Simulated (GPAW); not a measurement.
# Collinear magnetic orders of CeSb2Au with GPAW, part 2 of 2

Aim: find out whether CeSb2Au carries moments, and which collinear order costs least.

GPAW 26.7.0; PBE with U = 6 eV on Ce f; plane waves with GPAW's PAW setups, scalar-relativistic.

So far. Step 2 (Run 1 (ferro ++)): After 46 cycles the largest moment stands at 0.953 μB.

### 3. Order 2, typed as antiferro +-

Another pattern of signs weighs the neighbour shells otherwise.

The input, order2.py:

```python
import json
import numpy as np
from ase import Atoms
from ase.parallel import paropen, parprint
from gpaw import GPAW

atoms = Atoms(['Ce', 'Ce', 'Sb', 'Sb', 'Sb', 'Sb', 'Au', 'Au'],
    cell=[[4.443886, 0.0, 0.0],
         [0.0, 4.443886, 0.0],
         [0.0, 0.0, 10.25481142]],
    scaled_positions=[[0.0, 0.5, 0.75364855],
         [0.5, 0.0, 0.24635145],
         [0.5, 0.5, 0.0],
         [0.0, 0.0, 0.0],
         [0.0, 0.5, 0.32298012],
         [0.5, 0.0, 0.67701988],
         [0.5, 0.5, 0.5],
         [0.0, 0.0, 0.5]],
    pbc=True,
    magmoms=[1.0, -1.0, 0.0, 0.0, 0.0, 0.0, 0.0, 0.0])
atoms.calc = GPAW(mode={'name': 'pw', 'ecut': 700},
    xc='PBE',
    kpts={'size': (10, 10, 6), 'gamma': True},
    occupations={'name': 'fermi-dirac', 'width': 0.05},
    convergence={'density': 1e-05, 'energy': 1e-05},
    maxiter=200,
    setups={'Ce': ':f,6.0'},
    symmetry={'tolerance': 1e-4},
    txt='order2.txt')
e = atoms.get_potential_energy(force_consistent=True)
res = {'free_energy': e, 'energy_sigma0': atoms.get_potential_energy(), 'fermi_energy': atoms.calc.get_fermi_level()}
res['moments'] = atoms.get_magnetic_moments().tolist()
res['total'] = atoms.get_magnetic_moment()
parprint('site moments (muB):', np.round(res['moments'], 3))
parprint(f"total moment: {res['total']:.3f} muB")
parprint(f'free energy: {e:.6f} eV')
atoms.calc.write('order2.gpw')
with paropen('results.json', 'w') as f:
    json.dump(res, f)
```

The run is started by

```
$ OMP_NUM_THREADS=1 mpirun -n 4 gpaw python order2.py > order2.log
```

Numbers of over 12 decimals in the logs are rounded to 6 here.

Output:

```text
site moments (muB): [ 0.956 -0.956  0.     0.     0.006 -0.006  0.     0.   ]
total moment: 0.000 muB
free energy: -39.494332 eV

--- order2.txt ---
Input parameters:
  mode=PW(ecut=700),
  convergence={'density': 1e-05, 'energy': 1e-05},
  kpts=MonkhorstPack(size=(10, 10, 6), gamma=True),
  maxiter=200,
  occupations=Occupations(name='fermi-dirac', width=0.05),
  setups={'Ce': ':f,6.0'},
  symmetry=Symmetry(tolerance=0.0001),
  xc=XC(name='PBE')

Diagonalizing LCAO Hamiltonian
Converting LCAO to pw mode
    .----------.
   /|          |
  / |          |
 *  |          |
 |  |          |
 | Ce          |
 |  |          |
 |  |  Sb      |
 |  |   Au     |
 Au |          |
 | Sb          |
 |  |          |
 |  |          |
 |  .--Ce------.
 | /    Sb    /
 |/          /
 Sb---------*

Atoms  # Å, Bohr magnetons
|   | symbol |        x |        y |        z |    initial magnetic moments |
|---|--------|----------|----------|----------|-----------------------------|
| 0 |     Ce | 0.000000 | 2.221943 | 7.728524 | ( 0.0000,  0.0000,  1.0000) |
| 1 |     Ce | 2.221943 | 0.000000 | 2.526288 | ( 0.0000,  0.0000, -1.0000) |
| 2 |     Sb | 2.221943 | 2.221943 | 0.000000 | ( 0.0000,  0.0000,  0.0000) |
| 3 |     Sb | 0.000000 | 0.000000 | 0.000000 | ( 0.0000,  0.0000,  0.0000) |
| 4 |     Sb | 0.000000 | 2.221943 | 3.312100 | ( 0.0000,  0.0000,  0.0000) |
| 5 |     Sb | 2.221943 | 0.000000 | 6.942711 | ( 0.0000,  0.0000,  0.0000) |
| 6 |     Au | 2.221943 | 2.221943 | 5.127406 | ( 0.0000,  0.0000,  0.0000) |
| 7 |     Au | 0.000000 | 0.000000 | 5.127406 | ( 0.0000,  0.0000,  0.0000) |

Unit cell  # Å
| periodic |        x |        y |         z |   lengths |    angles |
|----------|----------|----------|-----------|-----------|-----------|
|      yes | 4.443886 | 0.000000 |  0.000000 |  4.443886 | 90.000000 |
|      yes | 0.000000 | 4.443886 |  0.000000 |  4.443886 | 90.000000 |
|      yes | 0.000000 | 0.000000 | 10.254811 | 10.254811 | 90.000000 |

Number of symmetries: 4

BZ-sampling:
  Number of BZ points: 600
  Number of IBZ points: 144

  Monkhorst-Pack size: [10, 10, 6]
  Monkhorst-Pack shift: [0.05, 0.05, 0.083333]

Plane wave coefficients: 8572
Cutoff: 700.0 eV

Spin-components: 2 (collinear spins)
Bands:           68
Projectors:      52
Spin-degeneracy: 1
Datatype:        complex128

Parallelization:
  kpt:    4
  domain: 1
  band:   1

Density:
  Valence electrons: 106.0
  Components: 2
  Grid points: [28 28 63]
  Charge: 0.0  # |e|

Potential:
  Grid points: [28 28 63]

[... setups left out ...]
Reference energy: -2220531.420540  # eV

eigensolver:
  PPCG
  Converge bands: occupied
  niter=2

density mixing:
  MSR1-Mixer
  Pratt-step length: 0.05
  Maximum mixing coefficient: 0.75
  Old densities: 10
  SVD Regularization: 0.005
  Good broyden scale: 1.0
  Trust region scale: 1.0
  Backstep threshold: 4.0
  History deletion threshold: 6.0
  Fourier metric: weight=20.0, sigma=0.015

occupation numbers:
  Fermi-Dirac:
    width: 0.0500  # eV

poisson solver:
  ecut: 5600.0  # eV

xc functional:
  name: PBE with 2 nearest neighbor stencil

convergence criteria:
- Maximum integral of absolute [dens]ity change: 1e-05 electrons / valence electron
- Maximum [total energy] change in last 3 cyles: 1e-05 eV / valence electron
- Maximum integral of absolute [eigenst]ate change: 4e-08 eV^2 / valence electron
maximum number of iterations: 200

SCF iterations
|iter     |      energy | eigst |  dens |  magmom |
|---------|-------------|-------|-------|---------|
|iter:   1|       0s |  -58.569170 | +0.61 |       |  +0.0000|
|iter:   2|      84s |  -39.205421 | +0.82 | -0.46 |  +0.0000|
|iter:   3|     167s |  -38.621401 | -0.20 | -1.19 |  +0.0000|
|iter:   4|     250s |  -82.165255 | +0.71 | -1.20 |  -0.0000|
|iter:   5|     332s |  -73.737442 | -0.23 | -0.38 |  -0.0000|
|iter:   6|     415s |  -77.490790 | -0.61 | -0.39 |  -0.0000|
|iter:   7|     497s |  -63.236967 | -1.08 | -0.37 |  -0.0000|
|iter:   8|     580s |  -36.112630 | +0.36 | -0.43 |  -0.0000|
|iter:   9|     663s |  -36.299861 | -0.63 | -1.55 |  -0.0000|
|iter:  10|     747s |  -36.703113 | -1.08 | -1.62 |  +0.0000|
[... 15 iterations left out ...]
|iter:  26|    2095s |  -39.482544 | -3.38 | -3.55 |  +0.0001|
|iter:  27|    2180s |  -39.483103 | -3.53 | -3.54 |  -0.0003|
|iter:  28|    2264s |  -39.483387c| -3.88 | -3.60 |  -0.0005|
|iter:  29|    2348s |  -39.483418c| -4.43 | -3.91 |  -0.0002|
|iter:  30|    2431s |  -39.483424c| -5.28 | -4.21 |  -0.0001|
|iter:  31|    2515s |  -39.483429c| -5.45 | -4.38 |  -0.0001|
|iter:  32|    2598s |  -39.483429c| -6.25 | -4.65 |  -0.0000|
|iter:  33|    2682s |  -39.483429c| -6.55 | -4.96 |  +0.0000|
|iter:  34|    2764s |  -39.483430c| -7.21 | -5.31c|  +0.0000|
|iter:  35|    2805s |  -39.483430c| -7.63c| -5.67c|  +0.0000|

Converged in 35 steps
Energy contributions relative to reference atoms: (reference = -2220531.420540)

Energy contributions:
  Kinetic:           3.269227
  Coulomb:          -3.472743
  Zero:              0.410026
  External:          0.000000
  Xc:              -39.679037
  Entropy:          -0.021804
  Spinorbit:         0.000000
  ----------------------------
  Free energy:     -39.494332
  Extrapolated:    -39.483430

dipole moment: (-75.592222, -75.592225, -74.088018)  # |e|*Ang

Total magnetic moment: (0.000000, 0.000000, 0.000003)

Local magnetic moments
|        x |        y |         z |
|----------|----------|-----------|
| 0.000000 | 0.000000 |  0.955708 |  # Ce   0
| 0.000000 | 0.000000 | -0.955706 |  # Ce   1
| 0.000000 | 0.000000 |  0.000000 |  # Sb   2
| 0.000000 | 0.000000 |  0.000000 |  # Sb   3
| 0.000000 | 0.000000 |  0.005854 |  # Sb   4
| 0.000000 | 0.000000 | -0.005853 |  # Sb   5
| 0.000000 | 0.000000 |  0.000000 |  # Au   6
| 0.000000 | 0.000000 |  0.000000 |  # Au   7

Fermi level: 9.407
Eigenvalues  # (at kpt = [0.000, 0.000, 0.000])
| band index |      eig [eV] | occ [0-1] |      eig [eV] | occ [0-1] |
|------------|---------------|-----------|---------------|-----------|
|          0 |       -25.393 |     1.000 |       -25.393 |     1.000 |
|        ... |               |           |               |           |
|         44 |         6.486 |     1.000 |         6.486 |     1.000 |
|         45 |         6.696 |     1.000 |         6.696 |     1.000 |
|         46 |         6.883 |     1.000 |         6.883 |     1.000 |
|         47 |         7.740 |     1.000 |         7.740 |     1.000 |
|         48 |         7.751 |     1.000 |         7.751 |     1.000 |
|         49 |         7.907 |     1.000 |         7.907 |     1.000 |
|         50 |         8.855 |     1.000 |         8.855 |     1.000 |
|         51 |         9.381 |     0.629 |         9.381 |     0.629 |
|         52 |         9.934 |     0.000 |         9.934 |     0.000 |
|         53 |        10.085 |     0.000 |        10.085 |     0.000 |
|         54 |        11.189 |     0.000 |        11.189 |     0.000 |
|         55 |        11.267 |     0.000 |        11.267 |     0.000 |
|         56 |        11.292 |     0.000 |        11.292 |     0.000 |
|         57 |        11.329 |     0.000 |        11.329 |     0.000 |
|         58 |        11.455 |     0.000 |        11.455 |     0.000 |
|         59 |        11.705 |     0.000 |        11.704 |     0.000 |
|        ... |               |           |               |           |
|         67 |        13.412 |     0.000 |        13.411 |     0.000 |

No gap
No difference between direct/indirect transitions
```

Run time: 49 min. Hardware: 4 MPI ranks of Arm Neoverse V1, shared host; peak memory 4.5 GiB.

Spin moment in the augmentation sphere by atom:

```
atom  spin moment in the augmentation sphere (μB)
 Ce1                                        0.956
 Ce2                                       -0.956
 Sb3                                        0.000
 Sb4                                        0.000
 Sb5                                        0.006
 Sb6                                       -0.006
 Au7                                        0.000
 Au8                                        0.000
```

Numbers from this step:

| Item | Value |
| --- | --- |
| magnetization | 0 μB |
| final state | antiferromagnetic |

It lies 0.446 meV a seeded atom under the first start, and its largest moment is 0.956 μB against 0.953 μB.

### 4. Start 3: no spin polarisation

This run holds no moments, which gives a state to set the others against.

nospin.py is the script of step 3 with these lines changed:

```diff
@@ -18,4 +18,3 @@
          [0.0, 0.0, 0.5]],
-    pbc=True,
-    magmoms=[1.0, -1.0, 0.0, 0.0, 0.0, 0.0, 0.0, 0.0])
+    pbc=True)
 atoms.calc = GPAW(mode={'name': 'pw', 'ecut': 700},
@@ -28,11 +27,7 @@
     symmetry={'tolerance': 1e-4},
-    txt='order2.txt')
+    txt='nospin.txt')
 e = atoms.get_potential_energy(force_consistent=True)
 res = {'free_energy': e, 'energy_sigma0': atoms.get_potential_energy(), 'fermi_energy': atoms.calc.get_fermi_level()}
-res['moments'] = atoms.get_magnetic_moments().tolist()
-res['total'] = atoms.get_magnetic_moment()
-parprint('site moments (muB):', np.round(res['moments'], 3))
-parprint(f"total moment: {res['total']:.3f} muB")
 parprint(f'free energy: {e:.6f} eV')
-atoms.calc.write('order2.gpw')
+atoms.calc.write('nospin.gpw')
 with paropen('results.json', 'w') as f:
```

The run is started by

```
$ OMP_NUM_THREADS=1 mpirun -n 4 gpaw python nospin.py > nospin.log
```

Output:

```text
free energy: -36.398107 eV

--- nospin.txt ---
Input parameters:
  mode=PW(ecut=700),
  convergence={'density': 1e-05, 'energy': 1e-05},
  kpts=MonkhorstPack(size=(10, 10, 6), gamma=True),
  maxiter=200,
  occupations=Occupations(name='fermi-dirac', width=0.05),
  setups={'Ce': ':f,6.0'},
  symmetry=Symmetry(tolerance=0.0001),
  xc=XC(name='PBE')

Diagonalizing LCAO Hamiltonian
Converting LCAO to pw mode
[...]
|        ... |               |           |
|         45 |         6.677 |     2.000 |
|         46 |         7.646 |     2.000 |
|         47 |         7.646 |     2.000 |
|         48 |         7.814 |     2.000 |
[...]
|         58 |        10.535 |     0.000 |
|         59 |        10.657 |     0.000 |
|         60 |        10.689 |     0.000 |
|        ... |               |           |
|         67 |        11.501 |     0.000 |

No gap
No difference between direct/indirect transitions


[key lines of the parts left out:]
Free energy:     -36.398107
Converged in 33 steps
dipole moment: (-76.264037, -76.264037, -74.063458)  # |e|*Ang
Fermi level: 9.849
```

It took 14 min on 4 MPI ranks; peak memory 2.2 GiB; 55 min of CPU time.

This step gave:

| Item | Value |
| --- | --- |
| final state | non-magnetic (no spin polarisation) |

It lies 1548 meV a seeded atom over the first start.

### 5. The states side by side

These are free energies at a smearing of 0.05 eV, so its entropy term is in the differences. They are divided by the number of seeded atoms, so that cells of unlike size compare.

Orders:

```
               start        final state  typed order kept  energy over the lowest (meV a seeded atom)  largest site moment (μB)  net moment (μB a primitive cell)  mesh matched  CPU time (s)
            ferro ++      ferromagnetic               yes                                      0.4456                    0.9528                              1.95           yes          9283
        antiferro +-  antiferromagnetic               yes                                           0                    0.9557                                 0           yes         11713
no spin polarisation       non-magnetic                 -                                        1548                         0                                 0           yes          3290
```

### 6. Results

```yaml
lowest_state_found: antiferromagnetic (typed antiferro +-)
largest_site_moment: 0.956 μB
next_state: ferromagnetic, 0.446 meV a seeded atom higher
run_without_spin_seeds_over_the_lowest: 1548 meV a seeded atom
```

In words: The lowest state found is antiferromagnetic, reached from the start antiferro +-, with moments up to 0.956 μB. The two lowest states lie so close that the mesh, the functional or spin–orbit coupling could swap them. Under a U a spinless open shell is left with part-filled orbitals, which the U penalises, so its energy is no clean measure of what the moments gain. Only 3 starts are shown; other collinear patterns, canted and longer-period orders are not. Open f shells have many stationary orbital fillings, so the state need not be the lowest, and spin-only moments miss the orbital part.

[Logs and program files are shortened in this print: banners, set-up blocks, solver, clock and traceback lines can be left out without a mark of their own.]

[Logs are printed without paths, hosts, clocks, repeated set-up lines and the standing remarks that a program may print on its own settings, such as how far it seeks lower states.]

[Hosts, paths, dates, database ids (printed as entryN), source tags and the programs' standing remarks are cut or masked in the printed files.]

[Where a cell is said to come from a database of computed structures, the database is the Materials Project.]
